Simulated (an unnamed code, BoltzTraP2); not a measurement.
# KF (Carobbiite): deformation potentials from strained cells

What does a small strain do to the gap and valleys of KF (Carobbiite)? The cell was relaxed beforehand at this level; its volume lies 4.4 % over that of the starting entry.

Calculated with the unnamed code; DFT PBE, scalar-relativistic, plane waves, PAW.

### Step 1. Starting point

Symmetry: Fm-3m, No. 225, cubic system. The conventional cell has a = 5.419 Å, b = 5.419 Å, c = 5.419 Å, α = 90.00°, β = 90.00°, γ = 90.00°. K has 6 F at 2.71 Å nearest. Nearest to F lie 6 K at 2.71 Å. Farther neighbours and most contacts between anions are not listed.

### Step 2. Tight relaxation

The runs that follow take small differences, which need a base closer to rest than an ordinary relaxation gives.

input.yaml reads:

```yaml
crystal:
  lattice:
    - [0.0, 2.709366429, 2.709366429]
    - [2.709366429, 0.0, 2.709366429]
    - [2.709366429, 2.709366429, 0.0]
  atoms:
    - { symbol: K, position: [0.0, 0.0, 0.0] }
    - { symbol: F, position: [0.5, 0.5, 0.5] }
kpoints:
  mp_grid: { grid: [8, 8, 8] }
hamiltonian:
  xc: pbe
scf:
  occupations: { method: fixed }
output:
  forces: true
  stress: true
  eigenvalues: true
relax:
  adjacent_minimum: "off"
  f_tol: 0.001
  max_steps: 60
  cell: { stress_tol: 0.01 }
```

Run with:

```console
$ dft run input.yaml --threads 2 --pin off --max-ram 5120MiB --backend cpu --events-out ev --progress --plain --runs-dir out
```

Numbers of over 12 decimals in the logs are rounded to 6 here.

The program printed:

```text
Engine: dft, x86_64-unknown-linux-gnu
Pseudopotentials: kind: paw
Pseudopotential: K, paw, valence charge 9, recommended cutoff 420 eV (normal), K.paw
Pseudopotential: F, paw, valence charge 7, recommended cutoff 420 eV (normal), F.paw
Functional definition: PBE
  parameter kappa = 0.804
  parameter beta = 0.066725
  exchange = pbe_x(kappa = kappa, mu = beta*pi^2/3)
  correlation = pbe_c(beta = beta)
[...]
--- Relaxed structure (2 steps of the walk, 2 accepted, 1 SCFs on fresh bases) ---
  F+E_penalty+E_count = -2348.80296627 eV   max|allowed force component| = 1.075e-29 eV/Å   (the final SCF, on the basis selected at the relaxed cell)
  cell:  # Å, volume = 39.8217 Å³
    - [0, 2.710378, 2.710378]
    - [2.710378, 0, 2.710378]
    - [2.710378, 2.710378, 0]
  atoms:
    - { symbol: K, position: [0, 0, 0] }
    - { symbol: F, position: [0.5, 0.5, 0.5] }
[key lines of the parts left out:]
SCF converged after 8 iterations
Free energy (F): -2348.802966 eV
Fermi energy:    1.172489 eV
P = ⅓ Tr σ = 0.0016 GPa (0.016 kbar)
```

The job ended after 1.6 s (2 threads of Intel Xeon 6975P-C (Granite Rapids), shared host; peak memory 0.35 GiB; 2.8 s of CPU time).

Little changed from the start: no atom moved by 0.005 Å and no cell edge by 0.1 %.

This step gave:

```
free energy                         : -2348.8030 eV
pressure                            : 0.001587 GPa
energy per atom                     : -1174.4015 eV
volume per atom                     : 19.91 Å³
VBM k                               : 0, 0, 0
CBM k                               : 0, 0, 0
gap on the ground-state mesh        : 5.961 eV
direct gap on the ground-state mesh : 5.961 eV
```

### Step 3. Curvature at the band edges

The curvature is taken from levels at small steps around each extremum, in 13 directions and at two step lengths.

input.yaml reads:

```yaml
crystal:
  lattice:
    - [0.0, 2.7103778045, 2.7103778045]
    - [2.7103778045, 0.0, 2.7103778045]
    - [2.7103778045, 2.7103778045, 0.0]
  atoms:
    - { symbol: K, position: [0.0, 0.0, 0.0] }
    - { symbol: F, position: [0.5, 0.5, 0.5] }
kpoints:
  mp_grid: { grid: [8, 8, 8] }
hamiltonian:
  xc: pbe
scf:
  occupations: { method: gaussian, width: 0.01 }
  n_extra_bands: 8
output:
  eigenvalues: true
  eigenstates:
    kpoints:
      - [0.0, 0.0, 0.0]
      - [0.0, 0.00345096, 0.00345096]
      - [0.00345096, 0.0, 0.00345096]
      - [0.00345096, 0.00345096, 0.0]
      - [0.002440197, 0.002440197, 0.004880395]
      - [-0.002440197, 0.002440197, 0.0]
      - [0.002440197, 0.004880395, 0.002440197]
      - [-0.002440197, 0.0, 0.002440197]
      [... 98 more points cut here ...]
checkpoint:
  read: start.run
  write: ck
  compress: false
  write_wavefunctions: false
  write_every: 100000
```

The program printed:

```text
Warning: checkpoint.read: basis.xc_grid differs: saved 2, current 1 (points along each axis for each point of the dense box; where the key is left out runs that use forces, runs that use the stress, dielectric runs by a finite field, finite-displacement phonons, runs of phonons.displacement_patterns under a GGA or a meta-GGA, phonons by method: dfpt, dielectric runs by the response, runs on support functions, runs on [...]
[...]
--- Band table (eV; the first three rows and the last of 29) ---
  k-point 0: bands = [... 4 lower, -8.3535, 1.1726, 1.1726, 1.1726, 7.1333, 11.7248, 11.7248, 11.7248, ... 4 higher]
  k-point 1: bands = [... 4 lower, -8.3586, 1.0407, 1.1246, 1.1246, 7.5498, 11.4815, 11.9212, 11.9212, ... 4 higher]
  k-point 2: bands = [... 4 lower, -8.3707, 0.7620, 1.0123, 1.0123, 8.5979, 11.1285, 12.4029, 12.4029, ... 4 higher]
  k-point 28: bands = [... 4 lower, -8.4349, 0.7995, 0.9989, 0.9989, 10.7603, 10.7603, 12.1238, 14.2024, ... 4 higher]
[key lines of the parts left out:]
SCF converged after 3 iterations
Free energy (F): -2348.803042 eV
Fermi energy:    4.152997 eV
```

The job ended after 1.2 s (2 threads; peak memory 0.34 GiB; 2.2 s of CPU time).

This step gave:

* gap: 5.961 eV
* least direct gap at the extrema: 5.961 eV

Principal masses from central differences at 0.008 and 0.03 1/Å; none where several bands meet, where no mass tensor could be fitted or where the gap at the point is too small for a parabola. Band extrema:

```tsv
band	point	k1	k2	k3	valleys in the zone	degeneracy	E - E_VBM (eV)	direct gap there (eV)	m1 (m_e)	m2 (m_e)	m3 (m_e)	DOS mass of one valley (m_e)	conductivity mass (m_e)	non-parabolicity (1/eV)
conduction	Γ	0	0	0	1	1	5.961	5.961	0.55	0.55	0.55	0.55	0.55	-
valence	Γ	0	0	0	1	3	0	5.961	-	-	-	-	-	-
```

The refined gap is 5.961 eV, within a few meV of the value on the ground-state mesh. The valence top is threefold here, which spin–orbit coupling would split.

### Step 4. Strained cell: uniform, +0.5 %

Uniform scaling of the cell gives the volume potentials and the stiffness against it.

The cell differs from the one that the last finished run ended in (a 3.833 → 3.852 Å, b 3.833 → 3.852 Å, c 3.833 → 3.852 Å).

input.yaml reads:

```yaml
crystal:
  lattice:
    - [0.0, 2.7239296935, 2.7239296935]
    - [2.7239296935, 0.0, 2.7239296935]
    - [2.7239296935, 2.7239296935, 0.0]
  atoms:
    - { symbol: K, position: [0.0, 0.0, 0.0] }
    - { symbol: F, position: [0.5, 0.5, 0.5] }
kpoints:
  mp_grid: { grid: [6, 6, 6] }
hamiltonian:
  xc: pbe
scf:
  occupations: { method: gaussian, width: 0.01 }
  n_extra_bands: 8
output:
  forces: true
  stress: true
  eigenvalues: true
  eigenstates: { kpoints: [[0.0, 0.0, 0.0], [0.0, 0.0, 0.0]] }
  write_potential: true
  volumetric_format: npy
```

The program printed:

```text
[...]
Crystal: 2 atoms, lattice volume = 40.422 Å³
Basis set: ecut = 420 eV, 749 PW (Γ), exchange–correlation on 54×54×54 points (8 copies of the dense FFT grid, shifted against one another)
Bands: 16, of which v1, the nominal top of the filled ones, is band 8 counted from 1 (7 counted from 0)
Symmetry: 48 space group operations
[...]
k-points: 16 of 216
[...]
k-point 0: bands = [... 4 lower, -8.5035, 1.0758, 1.0758, 1.0758, 6.9621, 11.5843, 11.5843, 11.5843, ... 4 higher]
  k-point 1: bands = [... 4 lower, -8.5119, 0.8615, 0.9970, 0.9970, 7.6688, 11.2072, 11.9163, 11.9163, ... 4 higher]
  k-point 2: bands = [... 4 lower, -8.5285, 0.5036, 0.8460, 0.8460, 9.1983, 10.9180, 12.5653, 12.5653, ... 4 higher]
  k-point 15: bands = [... 4 lower, -8.6070, 0.7851, 0.8645, 0.9460, 9.9023, 11.4008, 11.6863, 14.1385, ... 4 higher]
[key lines of the parts left out:]
SCF converged after 8 iterations
Free energy (F): -2348.802085 eV
Fermi energy:    4.018981 eV
P = ⅓ Tr σ = -0.4171 GPa (-4.171 kbar)
```

Run time: 0.61 s. Hardware: 2 threads; peak memory 0.43 GiB; 0.98 s of CPU time.

From the run's Fermi level; bands 1 to 8 are filled. Levels at the listed points:

```tsv
k1	k2	k3	band 6 (eV)	band 7 (eV)	band 8 (eV)	band 9 (eV)	band 10 (eV)	band 11 (eV)
0	0	0	-2.943	-2.943	-2.943	2.943	7.565	7.565
0	0	0	-2.943	-2.943	-2.943	2.943	7.565	7.565
```

The pressure is -0.42 GPa.

The run ends at a pressure of -0.42 GPa.

### Step 5. Strained cell: uniform, -0.5 %

The same strain reversed: the difference of the two runs gives the linear term.

The cell differs from the one that the last finished run ended in (a 3.852 → 3.814 Å, b 3.852 → 3.814 Å, c 3.852 → 3.814 Å).

input.yaml, the sections that differ from step 4:

```yaml
crystal:
  lattice:
    - [0.0, 2.6968259155, 2.6968259155]
    - [2.6968259155, 0.0, 2.6968259155]
    - [2.6968259155, 2.6968259155, 0.0]
  atoms:
    - { symbol: K, position: [0.0, 0.0, 0.0] }
    - { symbol: F, position: [0.5, 0.5, 0.5] }
# kpoints, hamiltonian, scf, output: as in step 4
```

The program printed:

```text
[...]
Crystal: 2 atoms, lattice volume = 39.227 Å³
Basis set: ecut = 420 eV, 749 PW (Γ), exchange–correlation on 54×54×54 points (8 copies of the dense FFT grid, shifted against one another)
Bands: 16, of which v1, the nominal top of the filled ones, is band 8 counted from 1 (7 counted from 0)
Symmetry: 48 space group operations
[...]
k-points: 16 of 216
[...]
k-point 0: bands = [... 4 lower, -8.2007, 1.2714, 1.2714, 1.2714, 7.3085, 11.8675, 11.8675, 11.8675, ... 4 higher]
  k-point 1: bands = [... 4 lower, -8.2096, 1.0484, 1.1875, 1.1875, 8.0332, 11.4902, 12.2106, 12.2106, ... 4 higher]
  k-point 2: bands = [... 4 lower, -8.2271, 0.6751, 1.0250, 1.0250, 9.5751, 11.2394, 12.8869, 12.8869, ... 4 higher]
  k-point 15: bands = [... 4 lower, -8.3119, 0.9670, 1.0691, 1.1472, 10.1648, 11.7491, 12.0515, 14.5273, ... 4 higher]
[key lines of the parts left out:]
SCF converged after 9 iterations
Free energy (F): -2348.802194 eV
Fermi energy:    4.289964 eV
P = ⅓ Tr σ = 0.4529 GPa (4.529 kbar)
```

The job ended after 0.65 s (2 threads; peak memory 0.43 GiB; 1.1 s of CPU time).

From the run's Fermi level; bands 1 to 8 are filled. Levels at the listed points:

```tsv
k1	k2	k3	band 6 (eV)	band 7 (eV)	band 8 (eV)	band 9 (eV)	band 10 (eV)	band 11 (eV)
0	0	0	-3.019	-3.019	-3.019	3.018	7.578	7.578
0	0	0	-3.019	-3.019	-3.019	3.018	7.578	7.578
```

The pressure is 0.45 GPa.

The run ends at a pressure of 0.45 GPa.

### Step 6. Strained cell: along z, +0.5 %

A stretch along z lowers the symmetry: it can split degenerate edges and shift valleys on the z axis against those on x and y.

The cell differs from the one that the last finished run ended in (a 3.814 → 3.843 Å, b 3.814 → 3.843 Å, c 3.814 → 3.833 Å).

input.yaml, the sections that differ from step 5:

```yaml
crystal:
  lattice:
    - [0.0, 2.7103778045, 2.7239296935]
    - [2.7103778045, 0.0, 2.7239296935]
    - [2.7103778045, 2.7103778045, 0.0]
  atoms:
    - { symbol: K, position: [0.0, 0.0, 0.0] }
    - { symbol: F, position: [0.5, 0.5, 0.5] }
# kpoints, hamiltonian, scf, output: as in step 5
```

The program printed:

```text
[...]
Crystal: 2 atoms, lattice volume = 40.021 Å³
Basis set: ecut = 420 eV, 749 PW (Γ), exchange–correlation on 54×54×54 points (8 copies of the dense FFT grid, shifted against one another)
Bands: 16, of which v1, the nominal top of the filled ones, is band 8 counted from 1 (7 counted from 0)
Symmetry: 16 space group operations
[...]
k-points: 30 of 216
[...]
k-point 0: bands = [... 4 lower, -8.4029, 1.1362, 1.1419, 1.1419, 7.0757, 11.6601, 11.6868, 11.6868, ... 4 higher]
  k-point 1: bands = [... 4 lower, -8.4109, 0.9229, 1.0583, 1.0608, 7.7884, 11.3006, 12.0052, 12.0219, ... 4 higher]
  k-point 2: bands = [... 4 lower, -8.4267, 0.5600, 0.9049, 0.9049, 9.3223, 11.0238, 12.6602, 12.6828, ... 4 higher]
  k-point 29: bands = [... 4 lower, -8.5810, 0.9019, 1.0768, 1.0768, 9.3193, 11.1829, 12.5375, 14.3912, ... 4 higher]
[key lines of the parts left out:]
SCF converged after 8 iterations
Free energy (F): -2348.802798 eV
Fermi energy:    4.108787 eV
P = ⅓ Tr σ = -0.1396 GPa (-1.396 kbar)
```

Run time: 0.85 s. Hardware: 2 threads; peak memory 0.43 GiB; 1.5 s of CPU time.

From the run's Fermi level; bands 1 to 8 are filled. Levels at the listed points:

```tsv
k1	k2	k3	band 6 (eV)	band 7 (eV)	band 8 (eV)	band 9 (eV)	band 10 (eV)	band 11 (eV)
0	0	0	-2.973	-2.967	-2.967	2.967	7.551	7.578
0	0	0	-2.973	-2.967	-2.967	2.967	7.551	7.578
```

At this level the gap is 5.93 eV on the k-mesh of the self-consistent run, which can miss the band edges.

### Step 7. Strained cell: along z, -0.5 %

The same strain reversed: the difference of the two runs gives the linear term.

The cell differs from the one that the last finished run ended in (a 3.843 → 3.823 Å, b 3.843 → 3.823 Å, γ 59.8 → 60.2°).

Changes to input.yaml since step 6:

```diff
@@ -2,4 +2,4 @@
   lattice:
-    - [0.0, 2.7103778045, 2.7239296935]
-    - [2.7103778045, 0.0, 2.7239296935]
+    - [0.0, 2.7103778045, 2.6968259155]
+    - [2.7103778045, 0.0, 2.6968259155]
     - [2.7103778045, 2.7103778045, 0.0]
```

The program printed:

```text
[...]
Crystal: 2 atoms, lattice volume = 39.623 Å³
Basis set: ecut = 420 eV, 749 PW (Γ), exchange–correlation on 54×54×54 points (8 copies of the dense FFT grid, shifted against one another)
Bands: 16, of which v1, the nominal top of the filled ones, is band 8 counted from 1 (7 counted from 0)
Symmetry: 16 space group operations
[...]
k-points: 30 of 216
[...]
k-point 0: bands = [... 4 lower, -8.3014, 1.2030, 1.2030, 1.2092, 7.1911, 11.7633, 11.7633, 11.7903, ... 4 higher]
  k-point 1: bands = [... 4 lower, -8.3101, 0.9851, 1.1215, 1.1243, 7.9098, 11.3949, 12.1032, 12.1201, ... 4 higher]
  k-point 2: bands = [... 4 lower, -8.3261, 0.6170, 0.9644, 0.9644, 9.4478, 11.1309, 12.7673, 12.7901, ... 4 higher]
  k-point 29: bands = [... 4 lower, -8.4926, 0.9856, 1.1381, 1.1381, 9.3714, 11.3085, 12.7426, 14.5051, ... 4 higher]
[key lines of the parts left out:]
SCF converged after 8 iterations
Free energy (F): -2348.802789 eV
Fermi energy:    4.200154 eV
P = ⅓ Tr σ = 0.1499 GPa (1.499 kbar)
```

The job ended after 0.8 s (2 threads; peak memory 0.43 GiB; 1.4 s of CPU time).

From the run's Fermi level; bands 1 to 8 are filled. Levels at the listed points:

```tsv
k1	k2	k3	band 6 (eV)	band 7 (eV)	band 8 (eV)	band 9 (eV)	band 10 (eV)	band 11 (eV)
0	0	0	-2.997	-2.997	-2.991	2.991	7.563	7.563
0	0	0	-2.997	-2.997	-2.991	2.991	7.563	7.563
```

The run ends at a pressure of 0.15 GPa.

(Continued in part 2 of 2.)

[Launcher and loader lines and one remark on files are left out of these logs.]

[Logs are printed without paths, hosts, clocks, repeated set-up lines and the standing remarks that a program may print on its own settings, such as how far it seeks lower states.]

[Hosts, paths, dates, database ids (printed as entryN), source tags and the programs' standing remarks are cut or masked in the printed files.]
